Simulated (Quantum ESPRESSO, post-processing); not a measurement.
# Tuning the work function of Pt(100), part 2 of 2

Aim: how a monolayer of each of several elements shifts the work function of Pt(100).

Quantum ESPRESSO 7.5; plane-wave DFT, PBE, GBRV ultrasoft pseudopotentials.

So far. Step 10 (Projections on atomic orbitals, Cu overlayer): The atomic orbitals miss 0.2 % of the occupied states; for empty states the projections can miss much more. Step 11 (Relaxing the ions, Ag overlayer): The relaxation lowers the energy by 6 meV an atom. On the free atoms the largest force ends at 0.023 eV/Å.

## (12) SCF with pw.x, Ag overlayer

Contents of Ag.esm.in:

```
&control
  prefix = 'Ag.esm'
  outdir = './out'
  pseudo_dir = './pseudo'
  calculation = 'scf'
  tprnfor = .true.
/
&system
  ibrav = 0
  nat = 6
  ntyp = 2
  ecutwfc = 40
  ecutrho = 200
  occupations = 'smearing'
  smearing = 'mv'
  degauss = 0.02
  assume_isolated = 'esm'
  esm_bc = 'bc1'
/
&electrons
  conv_thr = 1e-07
  mixing_beta = 0.4
  electron_maxstep = 120
  mixing_mode = 'local-TF'
/
ATOMIC_SPECIES
  Pt  195.0840  pt_pbe_v1.4.uspp.F.UPF
  Ag  107.8682  ag_pbe_v1.4.uspp.F.UPF
CELL_PARAMETERS angstrom
  2.77185858225127 0.00000000000000 0.00000000000000
  0.00000000000000 2.77185858225127 0.00000000000000
  0.00000000000000 0.00000000000000 26.84000000000000
ATOMIC_POSITIONS crystal
  Pt  0.000000000000 0.000000000000 -0.197785151300
  Pt  0.500000000000 0.500000000000 -0.124759816000
  Pt  0.000000000000 0.000000000000 -0.051734480700
  Pt  0.500000000000 0.500000000000 0.023225736900
  Pt  0.000000000000 0.000000000000 0.097406382400
  Ag  0.000000000000 0.000000000000 0.197785151300
K_POINTS automatic
  10 10 1 0 0 0
```

Run with:

```bash
$ OMP_NUM_THREADS=1 mpirun -n 4 pw.x -nk 4 -in Ag.esm.in > Ag.esm.out
```

Elapsed: 2.2 min, on 4 MPI ranks of Arm Neoverse V2, shared host; peak memory 0.66 GiB; 8.7 min of CPU time.

Read from the output:

- free energy: -18353.4799 eV
- Fermi energy: -5.050 eV
- vacuum line at the lower end of the cell, over the Fermi level: 5.675 eV
- vacuum line at the upper end of the cell, over the Fermi level: 4.424 eV

Electrostatic potential energy of an electron; zero at the Fermi level. Table of potential energy, planar mean by z:

z (Å), potential energy, planar mean (eV) and a bar from the least value:
```
    -13.0        5.7 ##############################
    -12.5        5.7 ##############################
    -12.0        5.7 ##############################
    -11.5        5.7 ##############################
    -11.0        5.7 ##############################
    -10.5        5.7 ##############################
    -10.0        5.7 ##############################
     -9.5        5.7 ##############################
     -9.0        5.7 ##############################
     -8.5        5.7 ##############################
     -8.0        5.6 ##############################
     -7.5        5.5 ##############################
     -7.0        5.1 #############################
     -6.5        3.3 ###########################
     -6.0       -4.8 ##################
     -5.5      -19.5 ##
     -5.0      -17.5 ####
     -4.5       -3.7 ###################
     -4.0       -7.7 ###############
     -3.5      -20.5 
     -3.0      -17.0 ####
     -2.5       -3.6 ####################
     -2.0       -8.8 ##############
     -1.5      -20.8 
     -1.0      -15.8 ######
     -0.5       -2.7 #####################
      0.0       -8.3 ##############
      0.5      -20.7 
      1.0      -16.2 #####
      1.5       -2.8 ####################
      2.0       -8.4 ##############
      2.5      -20.4 
      3.0      -15.1 ######
      3.5       -0.2 #######################
      4.0        3.0 ###########################
      4.5       -0.8 #######################
      5.0      -14.8 #######
      5.5      -18.3 ###
      6.0       -3.5 ####################
      6.5        2.4 ##########################
      7.0        3.9 ############################
      7.5        4.3 ############################
      8.0        4.4 #############################
      8.5        4.4 #############################
      9.0        4.4 #############################
      9.5        4.4 #############################
     10.0        4.4 #############################
     10.5        4.4 #############################
     11.0        4.4 #############################
     11.5        4.4 #############################
     12.0        4.4 #############################
     12.5        4.4 #############################
     13.0        4.4 #############################
```

The covered face stands at 4.42 eV against 5.70 eV when clean.

Inside the slab this potential holds the local part of the pseudopotentials, which can be repulsive at the nuclei; only its value in the vacuum has a meaning of its own.

## (13) Projections on atomic orbitals, Ag overlayer

Contents of Ag.pdos.in:

```
&projwfc
  prefix = 'Ag.esm'
  outdir = './out'
  filpdos = 'Ag.pdos'
  Emin = -13.05
  Emax = -1.05
  DeltaE = 0.1
  ngauss = 0
  degauss = 0.01
/
```

Run with:

```bash
$ OMP_NUM_THREADS=1 mpirun -n 4 projwfc.x -in Ag.pdos.in > Ag.pdos.out
```

It took 1.6 s on 4 MPI ranks; peak memory 0.09 GiB.

Read from the output:

```
spilling of the projection : 6.00e-4
```

Projected DOS an atom over height of the atomic layer and energy from the Fermi level. Columns are the atomic layers from the bottom up.

Ten even steps from '0' (0.01 states/eV) to '9' (4.37 states/eV), each cell a mean:
```
000001
000000
211111
334330
433340
532240
423230
423241
322231
522342
322338
345439
223339
233349
232227
132323
142420
133310
022100
011100
000000
000000
```
Columns: height of the atomic layer (Å) from -5.31 to 5.31 (not evenly spaced); rows upwards: energy from the Fermi level (eV) from -8.00 to 1.50.

The atomic orbitals miss 0.1 % of the occupied states; for empty states the projections can miss much more.

## (14) Relaxing the ions, Au overlayer

System of this step: Pt(100), 5 layers, one monolayer of Au on top sites. The cell holds 6 atoms: 5 Pt and 1 Au. Its edges and angles: a = 2.772 Å, b = 2.772 Å, c = 26.840 Å, α = 90.0°, β = 90.0°, γ = 90.0°. It derives from Pt. Vacuum lies along c.

Contents of Au.relax.in:

```
&control
  prefix = 'Au.relax'
  outdir = './out'
  pseudo_dir = './pseudo'
  nstep = 40
  forc_conv_thr = 0.001
  calculation = 'relax'
/
&system
  ibrav = 0
  nat = 6
  ntyp = 2
  ecutwfc = 40
  ecutrho = 200
  occupations = 'smearing'
  smearing = 'mv'
  degauss = 0.02
/
&electrons
  conv_thr = 1e-07
  mixing_beta = 0.4
  electron_maxstep = 120
  mixing_mode = 'local-TF'
/
&ions
/
ATOMIC_SPECIES
  Pt  195.0840  pt_pbe_v1.4.uspp.F.UPF
  Au  196.9666  au_pbe_v1.uspp.F.UPF
CELL_PARAMETERS angstrom
  2.77185858225127 0.00000000000000 0.00000000000000
  0.00000000000000 2.77185858225127 0.00000000000000
  0.00000000000000 0.00000000000000 26.84000000000000
ATOMIC_POSITIONS crystal
  Pt  0.000000000000 0.000000000000 0.309239940387 0 0 0
  Pt  0.500000000000 0.500000000000 0.382265275708 0 0 0
  Pt  0.000000000000 0.000000000000 0.455290611028 0 0 0
  Pt  0.500000000000 0.500000000000 0.528315946349
  Pt  0.000000000000 0.000000000000 0.601341281669
  Au  0.000000000000 0.000000000000 0.702682563338
K_POINTS automatic
  10 10 1 0 0 0
```

Run with:

```bash
$ OMP_NUM_THREADS=1 mpirun -n 4 pw.x -nk 4 -in Au.relax.in > Au.relax.out
```

Elapsed: 10 min, on 4 MPI ranks; peak memory 0.84 GiB; 41 min of CPU time.

Step by step:

| step | energy less that of the first step (eV) | largest force (eV/Å) |
| --- | --- | --- |
| 1 | 0.0000 | 0.4183 |
| 2 | -0.0036 | 0.3205 |
| 3 | -0.0067 | 0.2240 |
| 4 | -0.0098 | 0.1345 |
| 5 | -0.0114 | 0.1370 |
| 6 | -0.0120 | 0.1468 |
| 7 | -0.0129 | 0.1421 |
| 8 | -0.0139 | 0.1261 |
| 9 | -0.0149 | 0.0992 |
| 10 | -0.0159 | 0.1234 |
| 11 | -0.0164 | 0.1130 |
| 12 | -0.0169 | 0.0615 |
| 13 | -0.0170 | 0.0161 |

The atoms that moved most (Å):

| atom | dx | dy | dz | length |
| --- | --- | --- | --- | --- |
| Pt5 | 0.000 | 0.000 | 0.094 | 0.094 |
| Au6 | 0.000 | 0.000 | 0.063 | 0.063 |
| Pt4 | 0.000 | 0.000 | 0.055 | 0.055 |

The relaxation lowers the energy by 3 meV an atom. On the free atoms the largest force ends at 0.016 eV/Å.

Read from the output:

* free energy: -15895.9123 eV
* Fermi energy: 6.532 eV

## (15) Self-consistent run, Au overlayer, with startingpot = atomic

Contents of Au.esm.try.in:

```
&control
  prefix = 'Au.esm'
  outdir = './out'
  pseudo_dir = './pseudo'
  calculation = 'scf'
  tprnfor = .true.
/
&system
  ibrav = 0
  nat = 6
  ntyp = 2
  ecutwfc = 40
  ecutrho = 200
  occupations = 'smearing'
  smearing = 'mv'
  degauss = 0.02
  assume_isolated = 'esm'
  esm_bc = 'bc1'
/
&electrons
  conv_thr = 1e-07
  mixing_beta = 0.4
  electron_maxstep = 120
  mixing_mode = 'local-TF'
/
ATOMIC_SPECIES
  Pt  195.0840  pt_pbe_v1.4.uspp.F.UPF
  Au  196.9666  au_pbe_v1.uspp.F.UPF
CELL_PARAMETERS angstrom
  2.77185858225127 0.00000000000000 0.00000000000000
  0.00000000000000 2.77185858225127 0.00000000000000
  0.00000000000000 0.00000000000000 26.84000000000000
ATOMIC_POSITIONS crystal
  Pt  0.000000000000 0.000000000000 -0.197901246650
  Pt  0.500000000000 0.500000000000 -0.124875911350
  Pt  0.000000000000 0.000000000000 -0.051850576050
  Pt  0.500000000000 0.500000000000 0.023209124350
  Pt  0.000000000000 0.000000000000 0.097697068450
  Au  0.000000000000 0.000000000000 0.197901246650
K_POINTS automatic
  10 10 1 0 0 0
```

Run with:

```bash
$ OMP_NUM_THREADS=1 mpirun -n 4 pw.x -nk 4 -in Au.esm.try.in > Au.esm.try.out
```

Wall time 28 min (4 MPI ranks); peak memory 0.81 GiB.

The run ended without convergence. The estimated SCF accuracy went from 1.93e+03 Ry in the first cycle kept to 21.3 Ry at best and 47.2 Ry in the last.

From atomic densities this run did not converge under open boundaries; a start from the density of a periodic run is one way round.

## (16) SCF with pw.x, Au overlayer

Au.esm.pre.in is the input of step 15 with these lines changed:

```diff
@@ -1,3 +1,3 @@
 &control
-  prefix = 'Au.esm'
+  prefix = 'Au.esm.pre'
   outdir = './out'
@@ -16,7 +16,5 @@
   degauss = 0.02
-  assume_isolated = 'esm'
-  esm_bc = 'bc1'
 /
 &electrons
-  conv_thr = 1e-07
+  conv_thr = 1e-05
   mixing_beta = 0.4
```

Run with:

```bash
$ OMP_NUM_THREADS=1 mpirun -n 4 pw.x -nk 4 -in Au.esm.pre.in > Au.esm.pre.out
```

It took 91 s on 4 MPI ranks; peak memory 0.66 GiB; 6.1 min of CPU time.

## (17) Ground state, Au overlayer

Au.esm.in is the input of step 16 with these lines changed:

```diff
@@ -1,3 +1,3 @@
 &control
-  prefix = 'Au.esm.pre'
+  prefix = 'Au.esm'
   outdir = './out'
@@ -16,5 +16,7 @@
   degauss = 0.02
+  assume_isolated = 'esm'
+  esm_bc = 'bc1'
 /
 &electrons
-  conv_thr = 1e-05
+  conv_thr = 1e-07
   mixing_beta = 0.4
@@ -22,2 +24,3 @@
   mixing_mode = 'local-TF'
+  startingpot = 'file'
 /
```

Run with:

```bash
$ cp -r out/Au.esm.pre.save out/Au.esm.save
$ OMP_NUM_THREADS=1 mpirun -n 4 pw.x -nk 4 -in Au.esm.in > Au.esm.out
```

Elapsed: 2 min, on 4 MPI ranks; peak memory 0.88 GiB; 7.9 min of CPU time.

Numbers from this step:

| Property | Result |
| --- | --- |
| free energy | -15895.9115 eV |
| Fermi energy | -5.297 eV |
| vacuum line at the lower end of the cell, over the Fermi level | 5.665 eV |
| vacuum line at the upper end of the cell, over the Fermi level | 4.929 eV |

The potential energy, planar mean oscillates, so the rows of the table below give means over windows of 2.02 Å about each position, cut where the curve ends. Its maxima inside the range that stand out by 2 % of the span (Å: eV): -4.4: -2.34, -2.4: -2.66, -0.3: -2.08, 1.7: -2.06, 4.0: 3.06, 5.3: -0.961. Its minima: -5.3: -20.8, -3.4: -21.4, -1.3: -21.3, 0.7: -21.2, 2.6: -20.9, 4.9: -1.63, 5.7: -1.68.

Electrostatic potential energy of an electron; zero at the Fermi level. Table of potential energy, planar mean by z; means over each step:

z (Å), potential energy, planar mean (eV) and a bar from the least value:
```
   -12.41        5.7 ##############################
   -10.39        5.7 ##############################
    -8.37        5.6 ##############################
    -6.35       -2.7 ################
    -4.33      -12.4 
    -2.31      -12.7 
    -0.29      -11.9 #
     1.73      -11.9 #
     3.75       -3.3 ###############
     5.77       -0.1 #####################
     7.79        4.8 #############################
     9.81        4.9 #############################
    11.83        4.9 #############################
```

The covered face stands at 4.93 eV against 5.70 eV when clean.

Inside the slab this potential holds the local part of the pseudopotentials, which can be repulsive at the nuclei; only its value in the vacuum has a meaning of its own.

## (18) Projected density of states, Au overlayer

Contents of Au.pdos.in:

```
&projwfc
  prefix = 'Au.esm'
  outdir = './out'
  filpdos = 'Au.pdos'
  Emin = -13.297
  Emax = -1.297
  DeltaE = 0.1
  ngauss = 0
  degauss = 0.01
/
```

Run with:

```bash
$ OMP_NUM_THREADS=1 mpirun -n 4 projwfc.x -in Au.pdos.in > Au.pdos.out
```

Elapsed: 1.7 s, on 4 MPI ranks; peak memory 0.13 GiB.

Projected DOS an atom over height of the atomic layer and energy from the Fermi level. Columns are the atomic layers from the bottom up.

Ten even steps from '0' (0.01 states/eV) to '9' (3.50 states/eV), each cell a mean:
```
000001
000000
221221
445441
543451
632251
634341
634353
523349
633446
333447
467649
334448
344357
232346
242433
253421
144310
022200
012100
000000
000000
```
Columns: height of the atomic layer (Å) from -5.31 to 5.31 (not evenly spaced); rows upwards: energy from the Fermi level (eV) from -8.00 to 1.50.

The atomic orbitals miss 0.1 % of the occupied states; for empty states the projections can miss much more.

## (19) Relaxing the ions, Pd overlayer

System of this step: Pt(100), 5 layers, one monolayer of Pd on top sites. The cell holds 6 atoms: 5 Pt and 1 Pd. Its edges and angles: a = 2.772 Å, b = 2.772 Å, c = 26.840 Å, α = 90.0°, β = 90.0°, γ = 90.0°. It derives from Pt. Vacuum lies along c.

Contents of Pd.relax.in:

```
&control
  prefix = 'Pd.relax'
  outdir = './out'
  pseudo_dir = './pseudo'
  nstep = 40
  forc_conv_thr = 0.001
  calculation = 'relax'
/
&system
  ibrav = 0
  nat = 6
  ntyp = 2
  ecutwfc = 40
  ecutrho = 200
  occupations = 'smearing'
  smearing = 'mv'
  degauss = 0.02
/
&electrons
  conv_thr = 1e-07
  mixing_beta = 0.4
  electron_maxstep = 120
  mixing_mode = 'local-TF'
/
&ions
/
ATOMIC_SPECIES
  Pt  195.0840  pt_pbe_v1.4.uspp.F.UPF
  Pd  106.4200  pd_pbe_v1.4.uspp.F.UPF
CELL_PARAMETERS angstrom
  2.77185858225127 0.00000000000000 0.00000000000000
  0.00000000000000 2.77185858225127 0.00000000000000
  0.00000000000000 0.00000000000000 26.84000000000000
ATOMIC_POSITIONS crystal
  Pt  0.000000000000 0.000000000000 0.309239940387 0 0 0
  Pt  0.500000000000 0.500000000000 0.382265275708 0 0 0
  Pt  0.000000000000 0.000000000000 0.455290611028 0 0 0
  Pt  0.500000000000 0.500000000000 0.528315946349
  Pt  0.000000000000 0.000000000000 0.601341281669
  Pd  0.000000000000 0.000000000000 0.703800298063
K_POINTS automatic
  10 10 1 0 0 0
```

Run with:

```bash
$ OMP_NUM_THREADS=1 mpirun -n 4 pw.x -nk 4 -in Pd.relax.in > Pd.relax.out
```

It took 6.4 min on 4 MPI ranks; peak memory 0.72 GiB.

The steps of the relaxation:

| step | energy less that of the first step (eV) | largest force (eV/Å) |
| --- | --- | --- |
| 1 | 0.0000 | 1.2591 |
| 2 | -0.0478 | 0.9803 |
| 3 | -0.0923 | 0.6795 |
| 4 | -0.1343 | 0.3603 |
| 5 | -0.1406 | 0.2722 |
| 6 | -0.1425 | 0.1879 |
| 7 | -0.1435 | 0.1058 |
| 8 | -0.1440 | 0.0057 |

The atoms that moved most (Å):

| atom | dx | dy | dz | length |
| --- | --- | --- | --- | --- |
| Pd6 | 0.000 | 0.000 | -0.110 | 0.110 |
| Pt5 | 0.000 | 0.000 | 0.107 | 0.107 |
| Pt4 | 0.000 | 0.000 | 0.058 | 0.058 |

The relaxation lowers the energy by 24 meV an atom. On the free atoms the largest force ends at 0.006 eV/Å.

Numbers from this step:

| Item | Value |
| --- | --- |
| free energy | -17034.5922 eV |
| Fermi energy | 6.691 eV |

## (20) SCF with pw.x, Pd overlayer

Contents of Pd.esm.in:

```
&control
  prefix = 'Pd.esm'
  outdir = './out'
  pseudo_dir = './pseudo'
  calculation = 'scf'
  tprnfor = .true.
/
&system
  ibrav = 0
  nat = 6
  ntyp = 2
  ecutwfc = 40
  ecutrho = 200
  occupations = 'smearing'
  smearing = 'mv'
  degauss = 0.02
  assume_isolated = 'esm'
  esm_bc = 'bc1'
/
&electrons
  conv_thr = 1e-07
  mixing_beta = 0.4
  electron_maxstep = 120
  mixing_mode = 'local-TF'
/
ATOMIC_SPECIES
  Pt  195.0840  pt_pbe_v1.4.uspp.F.UPF
  Pd  106.4200  pd_pbe_v1.4.uspp.F.UPF
CELL_PARAMETERS angstrom
  2.77185858225127 0.00000000000000 0.00000000000000
  0.00000000000000 2.77185858225127 0.00000000000000
  0.00000000000000 0.00000000000000 26.84000000000000
ATOMIC_POSITIONS crystal
  Pt  0.000000000000 0.000000000000 -0.195236106200
  Pt  0.500000000000 0.500000000000 -0.122210770900
  Pt  0.000000000000 0.000000000000 -0.049185435600
  Pt  0.500000000000 0.500000000000 0.026008685000
  Pt  0.000000000000 0.000000000000 0.100863095800
  Pd  0.000000000000 0.000000000000 0.195236106200
K_POINTS automatic
  10 10 1 0 0 0
```

Run with:

```bash
$ OMP_NUM_THREADS=1 mpirun -n 4 pw.x -nk 4 -in Pd.esm.in > Pd.esm.out
```

Elapsed: 3 min, on 4 MPI ranks; peak memory 0.58 GiB.

Numbers from this step:

* free energy: -17034.5900 eV
* Fermi energy: -5.096 eV
* vacuum line at the lower end of the cell, over the Fermi level: 5.684 eV
* vacuum line at the upper end of the cell, over the Fermi level: 4.507 eV

The potential energy, planar mean oscillates, so the rows of the table below give means over windows of 2.02 Å about each position, cut where the curve ends. Its maxima inside the range that stand out by 2 % of the span (Å: eV): -4.2: -2.33, -2.4: -2.75, -0.3: -1.98, 1.7: -2.05, 4.0: 2.75. Its minima: -5.3: -20.9, -3.2: -21.3, -1.3: -21.3, 0.7: -21.3, 2.7: -21.1, 5.3: -9.38.

Electrostatic potential energy of an electron; zero at the Fermi level. Potential energy, planar mean against z; means over each step:

| z (Å) | potential energy, planar mean (eV) |
| --- | --- |
| -12.41 | 5.68 |
| -10.39 | 5.68 |
| -8.37 | 5.65 |
| -6.35 | -1.79 |
| -4.33 | -12.4 |
| -2.31 | -12.7 |
| -0.29 | -11.9 |
| 1.73 | -11.9 |
| 3.75 | -4.83 |
| 5.77 | -3.48 |
| 7.79 | 4.38 |
| 9.81 | 4.51 |
| 11.83 | 4.51 |

The covered face stands at 4.51 eV against 5.70 eV when clean.

Inside the slab this potential holds the local part of the pseudopotentials, which can be repulsive at the nuclei; only its value in the vacuum has a meaning of its own.

## (21) Projected density of states, Pd overlayer

Contents of Pd.pdos.in:

```
&projwfc
  prefix = 'Pd.esm'
  outdir = './out'
  filpdos = 'Pd.pdos'
  Emin = -13.096
  Emax = -1.096
  DeltaE = 0.1
  ngauss = 0
  degauss = 0.01
/
```

Run with:

```bash
$ OMP_NUM_THREADS=1 mpirun -n 4 projwfc.x -in Pd.pdos.in > Pd.pdos.out
```

Elapsed: 1.7 s, on 4 MPI ranks; peak memory 0.09 GiB.

Projected DOS an atom over height of the atomic layer and energy from the Fermi level. Columns are the atomic layers from the bottom up.

Ten even steps from '0' (0.01 states/eV) to '9' (3.82 states/eV), each cell a mean:
```
000001
000001
211121
444443
543344
532237
533349
534336
422226
532457
333457
456453
234351
334350
232330
232320
243420
144310
022200
011100
000000
000000
```
Columns: height of the atomic layer (Å) from -5.24 to 5.24 (not evenly spaced); rows upwards: energy from the Fermi level (eV) from -8.00 to 1.50.

The atomic orbitals miss 0.1 % of the occupied states; for empty states the projections can miss much more.

## (22) The series side by side

Against the clean face, with Pauling's electronegativity for orientation:

| overlayer | electronegativity | height over the top plane (Å) | change of work function (eV) |
| --- | --- | --- | --- |
| Cu | 1.9 | 2.45 | -1.44 |
| Ag | 1.93 | 2.69 | -1.28 |
| Au | 2.54 | 2.69 | -0.78 |
| Pd | 2.2 | 2.53 | -1.20 |

All levels:

| level | covered face (eV) | bare face (eV) | CPU time (s) |
| --- | --- | --- | --- |
| clean | 5.705 | 5.705 | 378.4 |
| Cu | 4.264 | 5.672 | 491.6 |
| Ag | 4.424 | 5.675 | 523.9 |
| Au | 4.929 | 5.665 | 472.2 |
| Pd | 4.507 | 5.684 | 722.3 |

## (23) Worked from the printed numbers

Under Cu the faces differ by -1.41 eV. By the Helmholtz relation p = −Δφ A/180.95 = +0.0598 e Å a cell, or +0.29 D.

## (24) Results

```json
{"work function of the clean face": "5.70 eV", "change under Cu": "-1.44 eV", "change under Ag": "-1.28 eV", "change under Au": "-0.78 eV", "change under Pd": "-1.20 eV"}
```

**Reading.** On a clean face of 5.70 eV the changes run from -1.44 eV (Cu) to -0.78 eV (Au) (PBE, GBRV ultrasoft). The changes follow electronegativity: the more electronegative the overlayer, the higher the work function. The bare face moves by 0.04 eV over the row; it should not move at all, so the changes above are uncertain by about as much. Full 1×1 monolayers on one site are model structures; at this coverage neighbours depolarise each other, and real layers may take other sites or reconstruct. The upper layers were relaxed under PBE at the tabulated lattice constant. Spin-orbit coupling is left out; depending on the atoms that carry the levels of interest, it can split and shift them by tenths of an eV to an eV or more.

Computed beside measured:

| quantity | measured | PBE, GBRV ultrasoft, clean |
| --- | --- | --- |
| work function (clean (100) face, which reconstructs) (eV) | 5.7 | 5.70 (+0.00 eV) |

Measured values from arxiv:1902.07811 (2019).

How well it matches: The work function is off by +0.00 eV: good agreement. The grades are ours: good and fair within 3 and 7 % for the work function. Other measurements of the same face can differ from the value quoted by 0.1 to 0.2 eV.

[Logs are printed without paths, hosts, clocks, repeated set-up lines and the standing remarks that a program may print on its own settings, such as how far it seeks lower states.]

[Hosts, paths, dates, database ids (printed as entryN), source tags and the programs' standing remarks are cut or masked in the printed files.]

[Maps of the electrostatic potential energy from the unnamed code leave out the sawtooth potential of an applied field or a dipole correction, so their vacuum need not be flat; planar profiles and work functions include it.]
